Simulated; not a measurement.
# V_O (site 2) in Li2Si2O5 (Ccc2), charge +1, part 2 of 2

Aim: the structure, spin and electronic states of V_O (site 2) in Li2Si2O5 (Ccc2) with charge +1. The model is a cell of 216 host atoms with 1 O taken out.

Plane-wave PAW DFT, PBEsol; relaxation and single points of a defect supercell at fixed charge in a uniform background.

So far: The structure; Relaxing the atoms, PBEsol.

## (3) Single point on the relaxed structure

Level of this step: plane-wave PAW DFT, PBEsol; single point of a charged defect supercell on the structure relaxed with PBEsol.

This run also reports how far each state near the gap is spread, and the spin density at the nuclei.

The input, qp1_M1.point/input.yaml:

```yaml
crystal:
  checkpoint: "../qp1_M1.relax_smeared.run"
  host: checkpoint
total_charge: 1
basis:
  ecutwfc: 420
  xc_grid: 2
hamiltonian:
  xc: pbesol
kpoints:
  mp_grid: { grid: [1, 1, 1] }
magnetization:
  spin_polarized: true
  initial_magnetization: 1
  spin_locking: { lock_magnetization: hard }
scf:
  occupations: { method: fermi_dirac, width: 0.01 }
  max_iter: 80
output:
  forces: true
  eigenvalues: true
  charged_corrections:
    epsilon: [2.52, 2.54, 2.57]
    static_epsilon: [5.05, 4.97, 5.61]
    defect_position: [0.452565, 0.362839, 0.643439]
  eigenstates: { localisation: true }
  populations: true
  efg: {}
  band_densities: [{ bands: [v1, v1] }, { bands: [c1, c1] }]
  write_density: true
  write_potential: true
  volumetric_format: npy
checkpoint:
  read: "../qp1_M1.relax_smeared.run"
  write: "../qp1_M1.point.run"
  compress: false
  write_wavefunctions: false
  write_every: 100000
```

Launch:

```bash
$ dft run input.yaml --threads 4 --pin off --max-ram 15073MiB --backend cpu --events-out ev --progress --plain --runs-dir out
```

Numbers of over 12 decimals in the logs are rounded to 6 here.

What it wrote:

```text
[...]
crystal.checkpoint: the structure is that of <dir>, a `relax` run, at its step 12: its result, under pbesol at a charge of 1 e; 215 atoms read, 0 with a starting moment; crystal.structure_sha256 for this input is
[...]
Crystal: 215 atoms, lattice volume = 2456.371 Å³
Basis set: ecut = 420 eV, 47987 PW (Γ), exchange–correlation on 160×200×200 points (8 copies of the dense FFT grid, shifted against one another)
Bands: 740, of which v1, the nominal top of the filled ones, is band 525 counted from 1 (524 counted from 0)
Symmetry: 1 space group operations
[...]
k-points: 1
[...]
Starting moments: Σ|m| = 1 μB on 215 of 215 sites; this step starts from the density that it was given
[...]
SCF iter   1: F=—  HF=-106587.942735 eV  |F-HF|=—  |Δ(HF+E_count)|=         —  Δρ=7.07e-7 (↑7.07e-7 ↓7.00e-7)  dr2=3.06e-8  dr2_m=1.42e-10  M=1.000 μB ∫|m|=1.046 μB  β_m=0.30  ethr=9.27e-12  ⟨swp⟩=4.0  Hψ=3469  notcnv=0
[...]
SCF iter   2: F=-106587.942735 eV  HF=-106587.942735 eV  |F-HF|=6.26e-9  |Δ(HF+E_count)|=   2.56e-9  Δρ=4.75e-7 (↑4.75e-7 ↓4.70e-7)  dr2=1.61e-8  dr2_m=7.51e-11  M=1.000 μB ∫|m|=1.046 μB  ethr=2.92e-12  ⟨swp⟩=6.0  Hψ=6213  notcnv=0
SCF 1 converged in 2 iterations: F = -106587.942735 eV  dr2 = 1.61e-8
[...]
SCF converged after 2 iterations
Magnetization: 1.0000 μB (525.0000 up, 524.0000 down)
Absolute magnetization: 1.0496 μB (∫|ρ↑−ρ↓|, with the PAW one-centre terms)
[...]
Per-site moments (μB) at R_I (Å): [(9.358142343695298e-6, 0.798475), (9.104209617116802e-6, 0.795650), (1.4769162666953117e-7, 0.797781), [... 212 left out ...]
Free energy (F): -106587.942735 eV
[...]
Internal energy: -106587.942735 eV  (E = F + TS)
E sigma→0 (E₀):  -106587.942735 eV
Fermi energy:    3.427804 (↑ 5.318409, ↓ 3.288592) eV
[...]
--- Forces (eV/Å), atoms counted from 1 ---
  atom   1  Li    -0.00051276     0.00068096     0.00072191
  atom   2  Li    -0.00077030    -0.00064025     0.00055830
  [... 49 atoms left out ...]
  atom  52  Si     0.00187032     0.00160570    -0.00701267
  [... 5 atoms left out ...]
  atom  58  O     -0.00274763    -0.00037723     0.00879835
  [... 1 atom left out ...]
  atom  60  O     -0.00344915    -0.00424562     0.00073827
  [... 14 atoms left out ...]
  atom  75  Li     0.00308329    -0.00090085     0.00142483
  [... 11 atoms left out ...]
  atom  87  Si     0.00035423     0.00148453     0.00209304
  [... 74 atoms left out ...]
  atom 162  O      0.00192688     0.00089895    -0.00006218
  [... 11 atoms left out ...]
  atom 174  O      0.00222301     0.00044948    -0.00063172
  [... 15 atoms left out ...]
  atom 190  Si    -0.00118057     0.00097397     0.00386288
  [... 13 atoms left out ...]
  atom 204  O     -0.00158098    -0.00033068    -0.00194790
  [... 5 atoms left out ...]
  atom 210  O      0.00084593    -0.00392534    -0.00244207
  [... 5 atoms left out ...]
  max |Σ_I F_I| component: 4.50e-5 eV/Å
--- PAW observables at the nuclei: V_zz in 10²¹ V/m², potentials from the cell's mean, atoms counted from 1 ---
  [... 102 lines on atoms farther from the defect left out ...]
  atom  52  Si V_zz =    +6.191067   η = 0.6466   by run symmetry: allowed
            electrostatic potential = -1354.083532 V   contact ρ = 12755.255002 e/Å³   contact ρ_s (e/Å³): all electrons +1.621227, valence +1.633174
  [... 10 lines on atoms farther from the defect left out ...]
  atom  58  O  V_zz =    +9.785157   η = 0.3453   by run symmetry: allowed
[...]
atom  60  O  V_zz =    +5.794062   η = 0.8127   by run symmetry: allowed
[...]
atom  75  Li V_zz =    +0.327784   η = 0.1002   by run symmetry: allowed
[...]
atom  87  Si V_zz =    -4.072716   η = 0.6404   by run symmetry: allowed
[...]
atom 162  O  V_zz =    +5.336356   η = 0.6874   by run symmetry: allowed
[...]
atom 174  O  V_zz =    +8.590240   η = 0.6201   by run symmetry: allowed
[...]
atom 190  Si V_zz =    +6.760511   η = 0.6849   by run symmetry: allowed
[...]
atom 204  O  V_zz =    +9.543852   η = 0.2098   by run symmetry: allowed
[...]
atom 210  O  V_zz =    +8.209413   η = 0.8512   by run symmetry: allowed
[...]
F Makov-Payne    = n/a  (the rows are of the electrons' constant alone; dft place-levels tells what screens the charge)
[...]
--- Band table (eV) ---
[...]
--- Löwdin populations: 215 sites ---
  site symbol       q [e]    m [muB]
     0     Li      2.2181     0.0000
     1     Li      2.2187     0.0001
  [... 49 atoms left out ...]
    51     Si      2.5653     0.2543
  [... 5 atoms left out ...]
    57      O      6.7538     0.0478
  [... 1 atom left out ...]
    59      O      6.8802     0.0939
  [... 14 atoms left out ...]
    74     Li      2.2172     0.0095
  [... 11 atoms left out ...]
    86     Si      2.3278    -0.0002
  [... 74 atoms left out ...]
   161      O      6.8900     0.1068
  [... 11 atoms left out ...]
   173      O      6.7856     0.0312
  [... 15 atoms left out ...]
   189     Si      2.5456     0.2358
  [... 13 atoms left out ...]
   203      O      6.7524     0.0486
  [... 5 atoms left out ...]
   209      O      6.7714     0.0364
  [... 5 atoms left out ...]
  spilling = 0.012483 (of n_electrons = 1049.000000)
--- Band densities, each state counted as filled ---
  window                                       electrons  max residual (eV)  cut levels
  bands: [v1, v1]                    1.000000 + 1.000000             2.0e-5           0
  bands: [c1, c1]                    1.000000 + 1.000000             1.3e-5           0
```

Run time: 2.6 min. Hardware: 4 threads of Arm Neoverse V1, shared host; peak memory 7.4 GiB; 10 min of CPU time.

States next to the filling edge at the first k-point, on the run's own zero (eigenstates.tsv). The participation number counts the atoms that a state is spread over, of 215; bands count from 0.

| spin | band | energy (eV) | occupation | participation | largest share on | share |
| --- | --- | --- | --- | --- | --- | --- |
| down | 518 | 2.515 | 1.00 | 18.5 | O94 | 0.15 |
| down | 519 | 2.551 | 1.00 | 28.9 | O107 | 0.09 |
| down | 520 | 2.560 | 1.00 | 25.1 | O124 | 0.11 |
| down | 521 | 2.564 | 1.00 | 47.2 | O127 | 0.06 |
| down | 522 | 2.576 | 1.00 | 39.6 | O23 | 0.07 |
| down | 523 | 2.620 | 1.00 | 41.1 | O127 | 0.06 |
| down | 524 | 3.957 | 0.00 | 6.6 | Si52 | 0.25 |
| down | 525 | 7.822 | 0.00 | 191.4 | O201 | 0.01 |
| down | 526 | 8.271 | 0.00 | 12.0 | Si190 | 0.19 |
| down | 527 | 8.569 | 0.00 | 165.8 | O58 | 0.01 |
| down | 528 | 8.896 | 0.00 | 41.5 | Li75 | 0.09 |
| up | 519 | 2.551 | 1.00 | 28.8 | O107 | 0.09 |
| up | 520 | 2.559 | 1.00 | 25.4 | O124 | 0.10 |
| up | 521 | 2.563 | 1.00 | 45.1 | O127 | 0.06 |
| up | 522 | 2.575 | 1.00 | 38.9 | O23 | 0.07 |
| up | 523 | 2.620 | 1.00 | 40.9 | O127 | 0.06 |
| up | 524 | 2.899 | 1.00 | 8.4 | Si52 | 0.21 |
| up | 525 | 7.738 | 0.00 | 7.6 | Si190 | 0.24 |
| up | 526 | 7.808 | 0.00 | 165.6 | Si190 | 0.03 |
| up | 527 | 8.546 | 0.00 | 134.2 | O58 | 0.02 |
| up | 528 | 8.631 | 0.00 | 17.0 | Li75 | 0.16 |
| up | 529 | 8.929 | 0.00 | 101.8 | Si52 | 0.03 |

Under PBEsol at the zone centre alone, the highest filled state is spin up, spread over 8 of 215 atoms, and the lowest empty one, 1.06 eV above it, is spin down, spread over 7 of 215 atoms.

Valence electrons by atom (Löwdin), nearest atoms first, with the excess over far atoms of the same element, which can also hold differences between inequivalent host sites (the log counts sites from 0):

| atom | distance from the centre (Å) | electrons | excess |
| --- | --- | --- | --- |
| Si52 | 1.61 | 2.565 | 0.236 |
| Si190 | 1.70 | 2.546 | 0.216 |
| Li75 | 2.22 | 2.217 | -0.001 |
| O60 | 2.36 | 6.880 | 0.014 |
| O210 | 2.48 | 6.771 | -0.095 |
| O58 | 2.52 | 6.754 | -0.112 |
| O162 | 2.63 | 6.890 | 0.024 |
| O204 | 2.64 | 6.752 | -0.114 |

The largest moments in the atoms' spheres: O162 0.08, O60 0.07, O204 0.04, O58 0.04, O210 0.03, O174 0.03 μB.

Contact couplings A = (2/3) μ0 ge μB gN μN ρs / (2S h), for each element's most abundant magnetic isotope:

| atom | isotope | distance from the centre (Å) | contact spin density (e/Å³) | A (MHz) |
| --- | --- | --- | --- | --- |
| Si52 | 29Si | 1.61 | 1.62 | -213.5 |
| Si190 | 29Si | 1.70 | 1.37 | -180.9 |
| O204 | 17O | 2.64 | 0.521 | -46.8 |
| O174 | 17O | 2.69 | 0.466 | -41.9 |
| O58 | 17O | 2.52 | 0.292 | -26.2 |
| O162 | 17O | 2.63 | 0.191 | -17.2 |
| O60 | 17O | 2.36 | 0.180 | -16.2 |
| O210 | 17O | 2.48 | 0.161 | -14.5 |
| Si154 | 29Si | 4.33 | 0.0796 | -10.5 |
| Si188 | 29Si | 4.17 | 0.0695 | -9.1 |

Spin density in the bc plane at fractional x = 0.453, through the centre, with atoms of Li and Si and O within 0.45 Å of it.

Values in units of 1e-2 e/Å³, 13 rows by 16 columns, each cell a mean:
```
0.0 0.0 0.0 0.0 0.0 0.1 0.1 0.0 0.0 0.0 0.0 0.0 0.0 0.0 0.0 0.0
0.0 0.0 0.0 0.0 0.0 0.0 0.0 0.0 0.0 0.0 0.0 0.0 0.0 0.0 0.0 0.0
0.0 0.0 0.0 0.0 0.0 0.0 0.0 0.0 0.0 0.0 0.0 0.0 0.0 0.0 0.0 0.0
0.0 0.0 0.0 0.0 0.3 1.4 0.9 0.1 0.0 0.0 0.0 0.0 0.0 0.0 0.0 0.0
0.0 0.0 0.0 0.0 1.7 8.4 4.8 0.4 0.0 0.0 0.0 0.0 0.0 0.0 0.0 0.0
0.0 0.0 0.0 0.0 1.0 9.0 4.2 0.1 0.0 0.0 0.0 0.0 0.0 0.0 0.0 0.0
0.0 0.0 0.0 0.0 0.0 0.1 0.0 0.0 0.0 0.0 0.0 0.0 0.0 0.0 0.0 0.0
0.0 0.0 0.0 0.0 0.0 0.0 0.0 0.0 0.0 0.0 0.0 0.0 0.0 0.0 0.0 0.0
0.0 0.0 0.0 0.0 0.0 0.1 0.1 0.0 0.0 0.0 0.0 0.0 0.0 0.0 0.0 0.0
0.0 0.0 0.0 0.0 0.0 0.0 0.0 0.0 0.0 0.0 0.0 0.0 0.0 0.0 0.0 0.0
0.0 0.0 0.0 0.0 0.0 0.0 0.0 0.0 0.0 0.0 0.0 0.0 0.0 0.0 0.0 0.0
0.0 0.0 0.0 0.0 0.0 0.0 0.0 0.0 0.0 0.0 0.0 0.0 0.0 0.0 0.0 0.0
0.0 0.0 0.0 0.0 0.0 0.0 0.0 0.0 0.0 0.0 0.0 0.0 0.0 0.0 0.0 0.0
```
Columns run along b (14.7 Å), rows up along c (14.4 Å). Atoms in or near the plane, at fractional coordinates: Li at (0.06, 0.03), Li at (0.94, 0.20), Si at (0.65, 0.03), Si at (0.35, 0.20), O at (0.07, 0.17), O at (0.93, 0.33), O at (0.36, 0.31), O at (0.64, 0.14), Li at (0.06, 0.36), Li at (0.94, 0.53), Si at (0.65, 0.36), Si at (0.35, 0.53), O at (0.07, 0.50), O at (0.93, 0.67) and more.

Valence density in the bc plane at fractional x = 0.453, through the centre, with atoms of Li and Si and O within 0.45 Å of it. It is the smooth field of the valence electrons, not physical close to the nuclei.

Values in e/Å³, 13 rows by 16 columns, each cell a mean:
```
0.1 0.1 0.0 0.0 0.1 2.9 2.2 0.1 0.0 0.1 0.3 0.1 0.1 0.1 0.7 0.6
0.4 1.0 0.1 0.1 0.3 0.4 0.3 0.1 0.0 0.2 0.7 0.1 0.0 0.0 0.3 0.9
0.6 1.3 0.1 0.1 0.2 0.4 0.3 0.1 0.0 1.2 4.1 0.3 0.0 0.0 0.1 0.1
0.6 0.5 0.0 0.0 0.0 0.1 0.1 0.0 0.0 0.2 0.5 0.3 0.2 0.1 0.5 0.4
0.2 0.1 0.0 0.0 0.0 0.1 0.1 0.0 0.0 0.2 0.3 0.3 0.2 0.1 1.3 1.2
0.2 0.3 0.1 0.2 0.3 0.3 0.2 0.1 0.0 0.1 0.2 0.1 0.0 0.0 0.3 0.6
0.8 1.9 0.2 0.2 0.4 0.3 0.3 0.1 0.0 1.2 3.7 0.3 0.0 0.0 0.2 0.5
0.2 0.3 0.0 0.0 0.0 0.1 0.1 0.0 0.0 0.4 1.2 0.2 0.1 0.0 0.2 0.1
0.6 0.5 0.0 0.0 0.1 2.4 1.7 0.1 0.1 0.2 0.3 0.3 0.3 0.1 1.5 1.3
0.1 0.1 0.0 0.0 0.1 1.5 1.1 0.1 0.0 0.1 0.2 0.1 0.0 0.0 0.3 0.3
0.7 1.7 0.2 0.2 0.4 0.3 0.3 0.1 0.0 0.7 2.1 0.2 0.0 0.0 0.3 0.9
0.3 0.6 0.1 0.1 0.1 0.2 0.2 0.0 0.0 0.9 2.8 0.3 0.0 0.0 0.1 0.1
0.6 0.7 0.0 0.0 0.1 0.8 0.6 0.0 0.0 0.2 0.3 0.3 0.2 0.1 1.1 1.0
```
Columns run along b (14.7 Å), rows up along c (14.4 Å). Atoms in or near the plane, at fractional coordinates: Li at (0.06, 0.03), Li at (0.94, 0.20), Si at (0.65, 0.03), Si at (0.35, 0.20), O at (0.07, 0.17), O at (0.93, 0.33), O at (0.36, 0.31), O at (0.64, 0.14), Li at (0.06, 0.36), Li at (0.94, 0.53), Si at (0.65, 0.36), Si at (0.35, 0.53), O at (0.07, 0.50), O at (0.93, 0.67) and more.

Electrostatic potential energy in the bc plane at fractional x = 0.453, through the centre, with atoms of Li and Si and O within 0.45 Å of it. With pseudopotentials it is smooth inside the atoms' cores, unlike the true potential.

Ten even steps from '0' (-38 eV) to '9' (9 eV), each cell a mean:
```
99899999999995002899999987667999999996579
99999999999987436999999999999999999999999
99999999999863115899999999999999999997557
98436999999861004899999985359999999997457
98658999999987668999999960017999999999899
99999999999999899999999985358999999999999
86568999999999999999999873003799999999999
86468999999999999999999872003789999984359
99899999999999999999999987667899999996579
99999999999987668999999999999999999999999
99999999998850004899999999999999999997558
98336999998750004899999985359999999996457
98558999999986568999999960017999999999889
99999999999999999999999985358999999999999
86568999999999999999999872004799999999999
86458999999997436999999862003799999984359
99899999999994002899999987667999999996579
99999999999987447999999999999999999999999
99999999999862015899999999999999999997558
98436999999861004899999985359999999997457
98658999999987668999999960017999999999889
99999999999999999999999985358999999999999
86568999999999999999999872014799999999999
86458999999998547999999862003799999984259
```
Columns run along b (14.7 Å; values clipped at the 3rd and 97th percentile), rows up along c (14.4 Å). Atoms in or near the plane, at fractional coordinates: Li at (0.06, 0.03), Li at (0.94, 0.20), Si at (0.65, 0.03), Si at (0.35, 0.20), O at (0.07, 0.17), O at (0.93, 0.33), O at (0.36, 0.31), O at (0.64, 0.14), Li at (0.06, 0.36), Li at (0.94, 0.53), Si at (0.65, 0.36), Si at (0.35, 0.53), O at (0.07, 0.50), O at (0.93, 0.67) and more.

From the caveats of place-levels on the PBEsol run of this state at the zone centre alone, each cut to its opening words:

- charge +1 (1 μB): its only k-point is the zone centre, where a defect's energies can be off by tenths of an eV or more
- charge +1 (1 μB): flagged: stability check not made

## (4) Outcome

```json
{"charge": "+1", "total moment": "1.00 μB, locked in the input", "energy gained in the first finished relaxation of this state as set up": "15.84 eV, from the randomly displaced start", "largest displacement from the ideal sites": "0.34 Å", "atoms nearest to the centre": "Si 1.61, Si 1.70, Li 2.22, O 2.36, O 2.48, O 2.52 Å", "highest filled state at the first k-point": "spin up, spread over 8 of 215 atoms", "lowest empty state at the first k-point": "1.06 eV above it, spin down, spread over 7 of 215 atoms", "largest contact hyperfine coupling": "-214 MHz (29Si, Si52)"}
```

In words: At charge +1 the cell relaxes by 15.84 eV from its start (a figure that depends in part on that start) in its first finished relaxation; after the last one (PBEsol) atoms stand up to 0.34 Å from the ideal sites; at the first k-point the highest filled state is spread over 8 of 215 atoms and the lowest empty one lies 1.06 eV above it. place-levels (PBEsol) holds charge +1 at 1 μB. The energy fell by 15.836 eV from the randomly displaced start; against the sites as typed, O60 ends farthest off, by 0.34 Å, once the mean shift is taken out. Against a neutral run at the same places, place-levels reads the difference in charge as narrow (1.12 Å where it is widest against the cell, wide from 2.02 Å); the carrier so read can be that of either run. What this leaves open: PBEsol makes the gap too small and tends to spread out bound carriers.

[Logs are printed without paths, hosts, clocks, repeated set-up lines and the standing remarks that a program may print on its own settings, such as how far it seeks lower states.]

[Hosts, paths, dates, database ids (printed as entryN), source tags and the programs' standing remarks are cut or masked in the printed files.]

[A defect's name tells the site on which it was built; relaxed atoms can leave that site.]

[For some hosts the program warned that the k-mesh of the response run may be too coarse for force constants and the static dielectric constant; such warnings are not shown here.]
